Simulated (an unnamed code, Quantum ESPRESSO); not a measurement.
# HoP (Fm-3m): electron-phonon coupling, part 2 of 4

Wanted: the coupling constant λ of HoP (Fm-3m) at ambient pressure.

Quantum ESPRESSO 7.5; DFT PBEsol, scalar-relativistic, plane waves, PseudoDojo norm-conserving, 4f in core pseudopotentials.

So far. Step 2 (A probe with smearing): No gap opens on this mesh, so smearing is kept; the start stands at -3.4 GPa. Step 4 (Self-consistent run for the response): The cell stands at -0.12 GPa, close enough for phonons. The relaxed cell has a = 5.549 Å (conventional setting).

## Step 7: Phonons on a q mesh

Linear response treats each wavevector in the unit cell, with no supercell; the 4×4×4 mesh fixes the range of the force constants to be had. The change of the potential is kept for the electron-phonon matrix elements.

ph.in reads:

```
phonons
 &inputph
    prefix='x',
    outdir='./tmp',
    fildyn='x.dyn',
    tr2_ph=1.0d-18,
    alpha_mix(1)=0.4,
    nmix_ph=8,
    ldisp=.true.,
    nq1=4,
    nq2=4,
    nq3=4,
    electron_phonon='interpolated',
    fildvscf='dvscf',
    el_ph_sigma=0.005,
    el_ph_nsigma=10,
 /
```

Started as:

```sh
$ OMP_NUM_THREADS=1 mpirun -n 4 ph.x -nk 4 -in ph.in > ph.out
```

Numbers of over 12 decimals in the logs are rounded to 6 here.

The log of the run:

```text
[banners, grids, parts of the stress and lines that vanish by symmetry left out]
[banner, memory and clock lines left out]
Program PHONON v.7.5

[...]
Exchange-correlation= PBESOL
                           (   1   4  10   8   0   0   0)
[...]
(   8 q-points):
[...]
kinetic-energy cut-off    =      42.0000  Ry
     charge density cut-off    =     168.0000  Ry
     convergence threshold     =      1.0E-18
[...]
Exchange-correlation= PBESOL
                           (   1   4  10   8   0   0   0)
[...]
q = (   0.0000000   0.0000000   0.0000000 )
     49 Sym.Ops. (with q -> -q+G )
     G cutoff =  233.9301  (  10657 G-vectors)     FFT grid: ( 32, 32, 32)
     number of k points=    72  Gaussian smearing, width (Ry)=  0.0200
[...]
Mode symmetry, O_h (m-3m)  point group:
[...]
Representation #   1 modes #   1   2   3
[...]
End of self-consistent calculation
     Convergence has been achieved
     Representation #   2 modes #   4   5   6
[...]
End of self-consistent calculation
     Convergence has been achieved
[...]
q = (    0.000000000   0.000000000   0.000000000 )
[...]
freq (    1) =      -0.158348 [THz] =      -5.281918 [cm-1]
     freq (    2) =      -0.158348 [THz] =      -5.281918 [cm-1]
     freq (    3) =      -0.158348 [THz] =      -5.281918 [cm-1]
     freq (    4) =       7.384951 [THz] =     246.335466 [cm-1]
     freq (    5) =       7.384951 [THz] =     246.335466 [cm-1]
     freq (    6) =       7.384951 [THz] =     246.335466 [cm-1]
[...]
Mode symmetry, O_h (m-3m)  point group:
     freq (   1-   3) =         -5.3  [cm-1]   --> T_1u G_15  G_4- I
     freq (   4-   6) =        246.3  [cm-1]   --> T_1u G_15  G_4- I
[...]
lambda(    1)=  0.0000   gamma=    0.00 GHz
     lambda(    2)=  0.0000   gamma=    0.01 GHz
     lambda(    3)=  0.0000   gamma=    0.00 GHz
     lambda(    4)=  0.0664   gamma=    5.76 GHz
     lambda(    5)=  0.0697   gamma=    6.04 GHz
     lambda(    6)=  0.0691   gamma=    5.99 GHz
[...]
Mode symmetry, C_3v (3m)   point group:
[...]
Representation #   1 mode #   1
[...]
End of self-consistent calculation
     Convergence has been achieved
     Representation #   2 mode #   2
[...]
End of self-consistent calculation
     Convergence has been achieved
     Representation #   3 modes #   3   4
[...]
Convergence has been achieved
     Representation #   4 modes #   5   6
[...]
Convergence has been achieved
[...]
q = (   -0.176776695   0.176776695  -0.176776695 )
[...]
freq (    1) =       2.288094 [THz] =      76.322617 [cm-1]
     freq (    2) =       2.288094 [THz] =      76.322617 [cm-1]
     freq (    3) =       3.261708 [THz] =     108.798860 [cm-1]
     freq (    4) =       7.726168 [THz] =     257.717227 [cm-1]
     freq (    5) =       7.726168 [THz] =     257.717227 [cm-1]
     freq (    6) =       9.184998 [THz] =     306.378562 [cm-1]
[...]
Mode symmetry, C_3v (3m)   point group:
     freq (   1-   2) =         76.3  [cm-1]   --> E    L_3
     freq (   3-   3) =        108.8  [cm-1]   --> A_1  L_1
     freq (   4-   5) =        257.7  [cm-1]   --> E    L_3
     freq (   6-   6) =        306.4  [cm-1]   --> A_1  L_1
[...]
lambda(    1)=  0.0006   gamma=    0.01 GHz
     lambda(    2)=  0.0006   gamma=    0.01 GHz
     lambda(    3)=  0.0038   gamma=    0.06 GHz
     lambda(    4)=  0.0018   gamma=    0.17 GHz
     lambda(    5)=  0.0017   gamma=    0.17 GHz
     lambda(    6)=  0.0090   gamma=    1.20 GHz
[...]
Mode symmetry, D_3d (-3m)  point group:
[...]
Representation #   1 mode #   1
[...]
Convergence has been achieved
     Representation #   2 modes #   2   3
[...]
Convergence has been achieved
     Representation #   3 mode #   4
[...]
Convergence has been achieved
     Representation #   4 modes #   5   6
[...]
Convergence has been achieved
[...]
q = (    0.353553391  -0.353553391   0.353553391 )
[...]
freq (    1) =       3.193568 [THz] =     106.525946 [cm-1]
     freq (    2) =       3.193568 [THz] =     106.525946 [cm-1]
[...]
Mode symmetry, D_3d (-3m)  point group:
     freq (   1-   2) =        106.5  [cm-1]   --> E_u  L_3'
     freq (   3-   3) =        162.9  [cm-1]   --> A_2u L_2'
     freq (   4-   5) =        265.3  [cm-1]   --> E_g  L_3
     freq (   6-   6) =        317.4  [cm-1]   --> A_1g L_1
[...]
lambda(    1)=  0.0000   gamma=    0.00 GHz
     lambda(    2)=  0.0000   gamma=    0.00 GHz
[...]
Mode symmetry, C_4v (4mm)  point group:
[...]
Convergence has been achieved
[...]
Convergence has been achieved
[...]
Convergence has been achieved
[...]
Convergence has been achieved
[...]
q = (    0.000000000   0.353553391   0.000000000 )
[...]
Mode symmetry, C_4v (4mm)  point group:
     freq (   1-   2) =         63.2  [cm-1]   --> E    G_5 D_5
     freq (   3-   3) =        121.3  [cm-1]   --> A_1  G_1 D_1
     freq (   4-   5) =        257.3  [cm-1]   --> E    G_5 D_5
     freq (   6-   6) =        296.5  [cm-1]   --> A_1  G_1 D_1
[...]
Mode symmetry, C_s (m)     point group:
[...]
q = (    0.530330086  -0.176776695   0.530330086 )
[...]
Mode symmetry, C_s (m)     point group:
     freq (   1-   1) =        100.4  [cm-1]   --> A''
     freq (   2-   2) =        108.7  [cm-1]   --> A'
     freq (   3-   3) =        133.1  [cm-1]   --> A'
     freq (   4-   4) =        262.1  [cm-1]   --> A''
     freq (   5-   5) =        277.9  [cm-1]   --> A'
     freq (   6-   6) =        301.1  [cm-1]   --> A'
[...]
Mode symmetry, C_2v (mm2)  point group:
[...]
q = (    0.353553391   0.000000000   0.353553391 )
[...]
Mode symmetry, C_2v (mm2)  point group:
     freq (   1-   1) =         85.9  [cm-1]   --> B_2  D_4  S_4
     freq (   2-   2) =        106.6  [cm-1]   --> B_1  D_3  S_3
     freq (   3-   3) =        143.9  [cm-1]   --> A_1  D_1  S_1
     freq (   4-   4) =        268.3  [cm-1]   --> B_1  D_3  S_3
     freq (   5-   5) =        275.2  [cm-1]   --> B_2  D_4  S_4
     freq (   6-   6) =        307.1  [cm-1]   --> A_1  D_1  S_1
[...]
Mode symmetry, D_4h(4/mmm) point group:
[...]
Convergence has been achieved
[...]
Convergence has been achieved
[...]
Convergence has been achieved
[...]
Convergence has been achieved
[...]
q = (    0.000000000  -0.707106781   0.000000000 )
[...]
freq (    5) =       7.593905 [THz] =     253.305402 [cm-1]
     freq (    6) =       8.673373 [THz] =     289.312571 [cm-1]
[...]
Mode symmetry, D_4h(4/mmm) point group:
     freq (   1-   2) =         90.4  [cm-1]   --> E_u  X_5' M_5'
     freq (   3-   3) =        114.0  [cm-1]   --> A_2u X_4' M_4'
     freq (   4-   5) =        253.3  [cm-1]   --> E_u  X_5' M_5'
     freq (   6-   6) =        289.3  [cm-1]   --> A_2u X_4' M_4'
[...]
lambda(    5)=  0.4180   gamma=   38.30 GHz
     lambda(    6)=  0.0388   gamma=    4.64 GHz
[...]
Mode symmetry, D_2d (-42m) point group:
[...]
Representation #   1 mode #   1
[...]
Convergence has been achieved
     Representation #   2 mode #   2
[...]
Convergence has been achieved
     Representation #   3 modes #   3   4
[...]
End of self-consistent calculation
     Convergence has been achieved
     Representation #   4 modes #   5   6
[...]
End of self-consistent calculation
     Convergence has been achieved
[...]
q = (   -0.353553391  -0.707106781   0.000000000 )
[...]
freq (    1) =       3.107581 [THz] =     103.657750 [cm-1]
     freq (    2) =       3.107581 [THz] =     103.657750 [cm-1]
     freq (    3) =       3.912299 [THz] =     130.500245 [cm-1]
     freq (    4) =       8.410566 [THz] =     280.546270 [cm-1]
     freq (    5) =       8.410566 [THz] =     280.546270 [cm-1]
     freq (    6) =       8.691495 [THz] =     289.917083 [cm-1]
[...]
Mode symmetry, D_2d (-42m) point group:
     freq (   1-   2) =        103.7  [cm-1]   --> E    X_5  W_3
     freq (   3-   3) =        130.5  [cm-1]   --> B_2  X_3  W_2
     freq (   4-   5) =        280.5  [cm-1]   --> E    X_5  W_3
     freq (   6-   6) =        289.9  [cm-1]   --> A_1  X_1  W_1
[...]
lambda(    1)=  0.0106   gamma=    0.16 GHz
     lambda(    2)=  0.0120   gamma=    0.18 GHz
     lambda(    3)=  0.0012   gamma=    0.03 GHz
     lambda(    4)=  0.0115   gamma=    1.30 GHz
     lambda(    5)=  0.0115   gamma=    1.30 GHz
     lambda(    6)=  0.0092   gamma=    1.11 GHz
[...]
5  -0.707106781  -0.353553391   0.000000000
          6  -0.000000000  -0.353553391  -0.707106781


[key lines of the parts left out:]
the Fermi energy is    10.2181 ev
```

This step gave:

```
largest acoustic frequency at the zone centre before the sum rule  : -5.28 cm⁻¹
highest optical zone-centre mode (no LO-TO term)                   : 246.3 cm⁻¹
lowest optical zone-centre mode                                    : 246.3 cm⁻¹
lowest mode on the q mesh (acoustic ones at the zone centre apart) : 63.17 cm⁻¹
```

Frequencies (cm⁻¹) at each irreducible wavevector; negative means imaginary. Frequencies by wavevector:

```tsv
q (fractions)	star	mode 1	mode 2	mode 3	mode 4	mode 5	mode 6
0 0 0	1	-5.28	-5.28	-5.28	246.3	246.3	246.3
0 0 0.25	8	76.32	76.32	108.8	257.7	257.7	306.4
0 0 -0.5	4	106.5	106.5	162.9	265.3	265.3	317.4
0 0.25 0.25	6	63.17	63.17	121.3	257.3	257.3	296.5
0 0.25 -0.5	24	100.4	108.7	133.1	262.1	277.9	301.1
0 0.25 -0.25	12	85.94	106.6	143.9	268.3	275.2	307.1
0 -0.5 -0.5	3	90.36	90.36	114	253.3	253.3	289.3
0.25 -0.5 -0.25	6	103.7	103.7	130.5	280.6	280.6	289.9
```

Couplings of single modes at a Gaussian broadening of 0.02 Ry, as ph.x prints them; it sets λ to zero for modes under 20 cm⁻¹. Mode couplings, the first 40 of 42 rows:

```tsv
q (fractions)	mode	frequency (cm⁻¹)	λ	linewidth γ (GHz)
0 0 0.25	1	76.32	6.00e-4	0.01
0 0 0.25	2	76.32	6.00e-4	0.01
0 0 0.25	3	108.8	0.0038	0.06
0 0 0.25	4	257.7	0.0018	0.17
0 0 0.25	5	257.7	0.0017	0.17
0 0 0.25	6	306.4	0.009	1.2
0 0 -0.5	1	106.5	0	0
0 0 -0.5	2	106.5	0	0
0 0 -0.5	3	162.9	0	0
0 0 -0.5	4	265.3	0	0
0 0 -0.5	5	265.3	0	0
0 0 -0.5	6	317.4	0	0
0 0.25 0.25	1	63.17	0.0149	0.08
0 0.25 0.25	2	63.17	0.0145	0.08
0 0.25 0.25	3	121.3	0.039	0.82
0 0.25 0.25	4	257.3	0.1687	15.95
0 0.25 0.25	5	257.3	0.1542	14.58
0 0.25 0.25	6	296.5	0.0402	5.04
0 0.25 -0.5	1	100.4	0.0012	0.02
0 0.25 -0.5	2	108.7	5.00e-4	0.01
0 0.25 -0.5	3	133.1	5.00e-4	0.01
0 0.25 -0.5	4	262.1	0.0071	0.7
0 0.25 -0.5	5	277.9	0.0012	0.13
0 0.25 -0.5	6	301.1	0.001	0.13
0 0.25 -0.25	1	85.94	1.00e-4	0
0 0.25 -0.25	2	106.6	0	0
0 0.25 -0.25	3	143.9	0.0013	0.04
0 0.25 -0.25	4	268.3	0.001	0.11
0 0.25 -0.25	5	275.2	0	0
0 0.25 -0.25	6	307.1	7.00e-4	0.1
0 -0.5 -0.5	1	90.36	0.044	0.51
0 -0.5 -0.5	2	90.36	0.0444	0.52
0 -0.5 -0.5	3	114	0.038	0.71
0 -0.5 -0.5	4	253.3	0.4135	37.89
0 -0.5 -0.5	5	253.3	0.418	38.3
0 -0.5 -0.5	6	289.3	0.0388	4.64
0.25 -0.5 -0.25	1	103.7	0.0106	0.16
0.25 -0.5 -0.25	2	103.7	0.012	0.18
0.25 -0.5 -0.25	3	130.5	0.0012	0.03
0.25 -0.5 -0.25	4	280.6	0.0115	1.3
```

Optical modes; normalised displacements of the dynamical-matrix file. The modes at Γ (shares of kinetic energy by element, %):

```tsv
mode	frequency (cm⁻¹)	symmetry	Ho %	P %
1	246.3	T1u	16	84
2	246.3	T1u	16	84
3	246.3	T1u	16	84
```

Displacements in mode 1 (246.3 cm⁻¹), the largest set to 1:
```
Ho1 -0.07 -0.17  0.19
P2   0.39  0.92 -1.00
```

The acoustic modes at Γ come out as far as 5.3 cm⁻¹ from zero, where they should vanish, a small numerical error.

## Step 8: Fourier transform to real space

The dynamical matrices of the mesh are Fourier-transformed to force constants in real space.

q2r.in reads:

```
 &input
    fildyn='x.dyn',
    zasr='crystal',
    flfrc='x.fc',
    la2F=.true.,
 /
```

Started as:

```sh
$ q2r.x < q2r.in > q2r.out
```

The log of the run:

```text
[banners, grids, parts of the stress and lines that vanish by symmetry left out]
[banner, memory and clock lines left out]
Program Q2R v.7.5

  reading grid info from file x.dyn0

  reading force constants from file x.dyn1
  Dielectric Tensor not found
  nqs=            1
 q=   0.00000000  0.00000000  0.00000000
  reading force constants from file x.dyn2
  nqs=            8
 q=  -0.17677670  0.17677670 -0.17677670
[...]
reading force constants from file x.dyn7
  nqs=            3
[...]
reading force constants from file x.dyn8
  nqs=            6
[...]
q=  -0.70710678 -0.35355339  0.00000000
 q=  -0.00000000 -0.35355339 -0.70710678

      q-space grid ok, #points =   64

      fft-check success (sum of imaginary terms < 10^-12)

   Preparing gamma for a2F

 Broadening =      0.005
      q-space grid ok, #points =   64

      fft-check success (sum of imaginary terms < 10^-12)

 Broadening =      0.010
[...]
Broadening =      0.045
      q-space grid ok, #points =   64

      fft-check success (sum of imaginary terms < 10^-12)

 Broadening =      0.050
      q-space grid ok, #points =   64

      fft-check success (sum of imaginary terms < 10^-12)
```

## Step 9: Dispersion

From the force constants any wavevector is cheap; points of the mesh come back as solved, but for the sum rule and, in polar crystals, the LO-TO term at Γ; the rest is interpolation.

matdyn.in reads:

```
 &input
    asr='crystal',
    flfrc='x.fc',
    flfrq='x.freq',
    flvec='x.modes',
    q_in_band_form=.true.,
    q_in_cryst_coord=.true.,
 /
8
  0.0000000   0.0000000   0.0000000  12  ! GAMMA
 -0.0000000   0.5000000   0.5000000  12  ! X
 -0.0000000   0.6250000   0.3750000   1  ! U
 -0.3750000   0.3750000  -0.0000000  12  ! K
  0.0000000   0.0000000   0.0000000  12  ! GAMMA
 -0.0000000   0.5000000  -0.0000000  12  ! L
 -0.2500000   0.5000000   0.2500000  12  ! W
 -0.0000000   0.5000000   0.5000000   1  ! X
```

Started as:

```sh
$ matdyn.x -in matdyn.in > matdyn.out
```

The log of the run:

```text
[banner, memory and clock lines left out]
Program MATDYN v.7.5

 mass for atomic type   1 not given; uses mass from file x.fc
 mass for atomic type   2 not given; uses mass from file x.fc
 Norm of the difference between old and new effective charges:    0.000000

 Norm of the difference between old and new force-constants:   4.51559e-05

     Message from routine matdyn:
     Z* not found in file x.fc, TO-LO splitting at q=0 will be absent!
     Message from routine matdyn:
     Z* not found in file x.fc, TO-LO splitting at q=0 will be absent!

Note: The following floating-point exceptions are signalling: IEEE_UNDERFLOW_FLAG
```

Numbers from this step:

| Item | Value |
| --- | --- |
| lowest frequency on the path | 0 cm⁻¹ |
| mean frequency | 192.1 cm⁻¹ |
| Debye temperature (second moment) | 393 K |
| logarithmic mean frequency | 168.9 cm⁻¹ |

Matdyn.x, sum rule crystal. The phonon branches at the labelled points (cm⁻¹):

```tsv
point	branch 1	branch 2	branch 3	branch 4	branch 5	branch 6
Γ	0	0	0	246	246	246
halfway	63	63	121	257	257	296
X	90	90	114	253	253	289
halfway	96	102	113	256	268	288
U	106	108	124	263	285	293
jump to K	106	108	124	263	285	293
halfway	71	93	126	263	268	305
Γ	0	0	0	246	246	246
halfway	76	76	109	258	258	306
L	106	106	163	265	265	317
halfway	108	108	144	268	275	309
W	104	104	130	280	280	290
halfway	95	111	113	266	272	287
X	90	90	114	253	253	289
```

The phonon branches as a text plot (rows in cm⁻¹):

```
    313 |                    ***            ***********
    299 |      ****       ***   **         *           ***
    286 |    **    **********     *       *              ********
    273 |   *           *   *****  *     *         ******* ****
    259 |  * ***************    *****   *  **********         ***
    246 |****                      ********
    233 |
    220 |
    206 |
    193 |
    180 |
    166 |                                        ***
    153 |                                       *   **
    140 |                 ******              **      ***
    126 |      *****     *      *            *           ****
    113 |     *     ***********  *          *    *******    *****
    100 |    *        *******  *  *        *   **      *********
     86 |         *****      ** **           **                **
     73 |   *   **             ** **      * *
     60 |  *  **                 * *     ***
     47 |    *                    ***   **
     33 | ***                       *   *
     20 | *                          **
      7 |*                             *
         Γ           X  U|K            Γ         L        W     X
```

Lowest modes at the softest wavevector of the mesh; phase exp(i q.(R + tau)). The modes at q = (0.250, 0.000, 0.250) (shares of kinetic energy by element, %):

```tsv
mode	frequency (cm⁻¹)	Ho %	P %
1	63.2	88	12
2	63.2	88	12
3	121.3	98	2
4	257.3	12	88
5	257.3	12	88
6	296.5	2	98
```

Displacements in mode 2 (63.2 cm⁻¹), the largest set to 1, in the home cell (x, y, z of the real part, then of the imaginary part):
```
Ho1  0.00  1.00 -0.01  0.00  0.00  0.01
P2   0.00  0.00  0.00  0.00  0.83 -0.01
```

Displacements in mode 5 (257.3 cm⁻¹), the largest set to 1, in the home cell (x, y, z of the real part, then of the imaginary part):
```
Ho1 0.00 0.00 0.00 0.00 0.16 0.01
P2  0.00 1.00 0.05 0.00 0.00 0.00
```

Force constants by pair (phonopy on the run's constants); pairs near half the supercell's span include their periodic images. Pair force constants, by row:

```tsv
atom	neighbour	distance (Å)	third of the trace (eV/Å²)	along the pair's line (eV/Å²)
Ho1	itself	0	8.951	–
Ho1	P	2.774	-1.101	-2.396
Ho1	Ho	3.923	-0.1718	-0.9832
Ho1	P	4.805	-0.0471	-0.0269
Ho1	Ho	5.549	-0.183	-0.5259
Ho1	P	6.204	0.0503	0.1698
Ho1	Ho	6.796	0.0143	0.0269
P2	itself	0	8.532	–
P2	Ho	2.774	-1.101	-2.396
P2	P	3.923	-0.1084	-0.5208
P2	Ho	4.805	-0.0471	-0.0269
P2	P	5.549	-0.1656	-0.4625
P2	Ho	6.204	0.0503	0.1698
P2	P	6.796	0.0061	-3.00e-4
```

Harmonic mean-square displacement, third of the trace. Mean-square displacements:

```tsv
T (K)	Ho1 U_eq (Å²)	P2 U_eq (Å²)
0	0.001	0.00217
100	0.00177	0.00261
300	0.00469	0.00506
600	0.00926	0.00949
```

Mode patterns, pair constants, displacements and means over the zone were worked out by phonopy from the force constants of q2r.x.

All branches are real along the path.

(Part 2 of 4 ends here.)

[Host names and launcher messages were left out of these logs when they were recorded.]

[Logs are printed without paths, hosts, clocks, repeated set-up lines and the standing remarks that a program may print on its own settings, such as how far it seeks lower states.]

[Hosts, paths, dates, database ids (printed as entryN), source tags and the programs' standing remarks are cut or masked in the printed files.]
